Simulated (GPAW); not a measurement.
# Cost against accuracy in the optics of TePb, part 2 of 2

Aim: to see which settings the spectrum of TePb depends on, and what each costs.

GPAW 26.7.0; DFT, LDA, plane-wave PAW (GPAW data sets), scalar-relativistic, RPA, optical limit.

So far, electronic dielectric constant ε∞, mean over x, y and z (by symmetry where fewer were run): step 3 (dielectric function, RPA) 30.2.

### 7. Tetrahedron sum

Tetrahedron integration interpolates energies linearly between mesh points.

df.py

```python
from gpaw.response.df import DielectricFunction

df = DielectricFunction('full.gpw', frequencies={'type': 'nonlinear', 'domega0': 0.03, 'omega2': 8},
                        ecut=50,
                        eta=0.05,
                        nbands=43,
                        integrationmode='tetrahedron integration',
                        txt='df.txt')
for direction in ['x']:
    df.get_dielectric_function(xc='RPA', direction=direction, filename=f'df_{direction}.csv')
```

Launch:

```
OMP_NUM_THREADS=1 python df.py
```

The program printed:

```text
Using integrator: TetrahedronIntegrator
NonLinearFrequencyDescriptor(from 0.000 to 49.084 eV, 463 points)
Nonperiodic BCs:  [False False False]
Using integrator: TetrahedronIntegrator
NonLinearFrequencyDescriptor(from 0.000 to 49.084 eV, 463 points)
Nonperiodic BCs:  [False False False]

Calculating chi0 body with:
    Ground state adapter containing:
    Number of spins: 1
    Number of kpoints: 4096
    Number of irreducible kpoints: 145
    Number of completely occupied states: 10
    Number of partially occupied states: 10

    Linear response parametrization:
[...]
Calculating chi0 optical extensions with:
    Ground state adapter containing:
    Number of spins: 1
    Number of kpoints: 4096
    Number of irreducible kpoints: 145
    Number of completely occupied states: 10
    Number of partially occupied states: 10

    Linear response parametrization:
    Number of frequency points: 463
    Planewave cutoff: 50.0
    Number of bands: 43
    Number of planewaves: 59
    Broadening (eta): 0.05
Integrating chi0 head and wings.

Symmetries of q_c:
    Direct symmetries (Uq -> q): 48
    Indirect symmetries (TUq -> q): 0
In total 48 allowed symmetries.

145 groups of equivalent kpoints. 96.4599609375% reduction.
```

Elapsed: 33 s, on 1 thread of Arm Neoverse V2, shared host; peak memory 0.32 GiB.

Read-outs, printed or worked out from the files:

- electronic dielectric constant ε∞, mean over x, y and z (by symmetry where fewer were run): 28.44
- centre of weight of the strongest loss peak in the window: 14.52 eV

The tetrahedron sum gives smoother curves; where it departs from the point sum, at least one of the two isn't converged on this mesh.

The Im ε has structure finer than the step of the table below, so its rows give means over 1 eV, whole bins alone (the curve runs from 0 to 25.0 eV). Peaks (eV: height): base run 1.7: 90.1; tetrahedron sum 2.0: 75.9.

The runs together. Table of Im ε by photon energy; means over each step:

```tsv
photon energy (eV)	base run	tetrahedron sum
1	9.45	5.70
2	57.5	55.3
3	11.8	18.8
4	3.76	4.75
5	1.83	2.23
6	2.77	2.80
7	3.60	3.47
8	2.11	2.14
9	1.34	1.39
10	1.24	1.26
11	0.900	0.955
12	0.690	0.691
13	0.550	0.557
14	0.396	0.406
15	0.303	0.298
16	0.320	0.330
17	0.335	0.334
18	0.485	0.473
19	0.432	0.439
20	0.396	0.410
21	0.381	0.381
22	0.316	0.314
23	0.235	0.236
24	0.224	0.224
```

ε∞ goes from 30.2 to 28.4 and the centre of weight of the strongest loss peak goes from 14.3 to 14.5 eV, at about the same cost.

### 8. Local-field cutoff, 20 eV

Local fields come from the short-wavelength part of the response; the cutoff sets how many plane waves describe it.

df.py

```python
from gpaw.response.df import DielectricFunction

df = DielectricFunction('full.gpw', frequencies={'type': 'nonlinear', 'domega0': 0.03, 'omega2': 8},
                        ecut=20,
                        eta=0.05,
                        nbands=43,
                        txt='df.txt')
for direction in ['x']:
    df.get_dielectric_function(xc='RPA', direction=direction, filename=f'df_{direction}.csv')
```

Launch:

```
OMP_NUM_THREADS=1 python df.py
```

The program printed:

```text
Using integrator: PointIntegrator
NonLinearFrequencyDescriptor(from 0.000 to 49.084 eV, 463 points)
Nonperiodic BCs:  [False False False]
Using integrator: PointIntegrator
NonLinearFrequencyDescriptor(from 0.000 to 49.084 eV, 463 points)
Nonperiodic BCs:  [False False False]

Calculating chi0 body with:
    Ground state adapter containing:
    Number of spins: 1
    Number of kpoints: 4096
    Number of irreducible kpoints: 145
    Number of completely occupied states: 10
    Number of partially occupied states: 10

    Linear response parametrization:
    q_c: [0.0, 0.0, 0.0]
[...]
Calculating chi0 optical extensions with:
    Ground state adapter containing:
    Number of spins: 1
    Number of kpoints: 4096
    Number of irreducible kpoints: 145
    Number of completely occupied states: 10
    Number of partially occupied states: 10

    Linear response parametrization:
    Number of frequency points: 463
    Planewave cutoff: 20.0
    Number of bands: 43
    Number of planewaves: 15
    Broadening (eta): 0.05
Integrating chi0 head and wings.

Symmetries of q_c:
    Direct symmetries (Uq -> q): 48
    Indirect symmetries (TUq -> q): 0
In total 48 allowed symmetries.

145 groups of equivalent kpoints. 96.4599609375% reduction.

Integral kind: spectral function wings
```

Elapsed: 28 s, on 1 thread; peak memory 0.25 GiB.

Read-outs, printed or worked out from the files:

| Property | Result |
| --- | --- |
| electronic dielectric constant ε∞, mean over x, y and z (by symmetry where fewer were run) | 31.41 |
| centre of weight of the strongest loss peak in the window | 14.25 eV |

The local-field cutoff is low, so local fields may not be converged.

The Im ε has structure finer than the step of the table below, so its rows give means over 1 eV, whole bins alone (the curve runs from 0 to 25.0 eV). Peaks (eV: height): base run 1.7: 90.1; local-field cutoff, 20 eV 1.7: 101.

The runs together. Im ε against photon energy; means over each step:

```tsv
photon energy (eV)	base run	local-field cutoff, 20 eV
1	9.45	10.6
2	57.5	59.7
3	11.8	11.0
4	3.76	3.46
5	1.83	1.74
6	2.77	2.77
7	3.60	3.60
8	2.11	2.08
9	1.34	1.33
10	1.24	1.27
11	0.900	0.915
12	0.690	0.704
13	0.550	0.570
14	0.396	0.408
15	0.303	0.321
16	0.320	0.354
17	0.335	0.349
18	0.485	0.511
19	0.432	0.445
20	0.396	0.410
21	0.381	0.392
22	0.316	0.322
23	0.235	0.239
24	0.224	0.233
```

ε∞ goes from 30.2 to 31.4 and the centre of weight of the strongest loss peak hardly moves (14.26 to 14.25 eV), at about the same cost.

### 9. Cost and result

Missteps, static runs and runs along another axis are left out of this table.

Times are for 1 thread of Arm Neoverse V2, shared host. The runs compared:

```tsv
no.	run	electronic dielectric constant ε∞, mean over x, y and z (by symmetry where fewer were run)	time	memory (GiB)
1	dielectric function, RPA	30.16	29 s	0.31
2	scissors of 0.5 eV	24.28	29 s	0.31
3	fewer bands	30.04	14 s	0.3
4	tetrahedron sum	28.44	33 s	0.32
5	local-field cutoff, 20 eV	31.41	28 s	0.25
```

### 10. Results

| Quantity | Value |
| --- | --- |
| electronic dielectric constant ε∞, mean over x, y and z (by symmetry where fewer were run) (RPA) | 30.2 |
| centre of weight of the strongest loss peak in the window, first axis | 14.3 eV |

In words: ε∞, missteps apart, moves most in “scissors of 0.5 eV” (-19 %), “tetrahedron sum” (-6 %) and “local-field cutoff, 20 eV” (+4 %). It changes by under 1 % in “fewer bands”. On the mesh the gap is 0.62 eV and the least direct gap 0.62 eV. Across the runs of step 9 the electronic dielectric constant ε∞, mean over x, y and z (by symmetry where fewer were run) runs from 24.3 (scissors of 0.5 eV) to 31.4 (local-field cutoff, 20 eV), while the wall time spans a factor of 2.3. Excitons and phonon-assisted transitions are missing; LDA gaps are as a rule too small, which pulls the onset down and ε∞ up, while the missing spin-orbit coupling works the other way with such heavy atoms. Spin-orbit coupling is left out although heavy atoms are present. In the base run the sum runs over mesh points 0.11 Å⁻¹ apart with no interpolation, so peaks are partly noise of the mesh; over so small a direct gap single mesh points weigh heavily, so ε∞, n and their changes from run to run can be far off.

[Machine, clock and banner lines and Python warnings are left out of the logs.]

[Logs are printed without paths, hosts, clocks, repeated set-up lines and the standing remarks that a program may print on its own settings, such as how far it seeks lower states.]

[Hosts, paths, dates, database ids (printed as entryN), source tags and the programs' standing remarks are cut or masked in the printed files.]
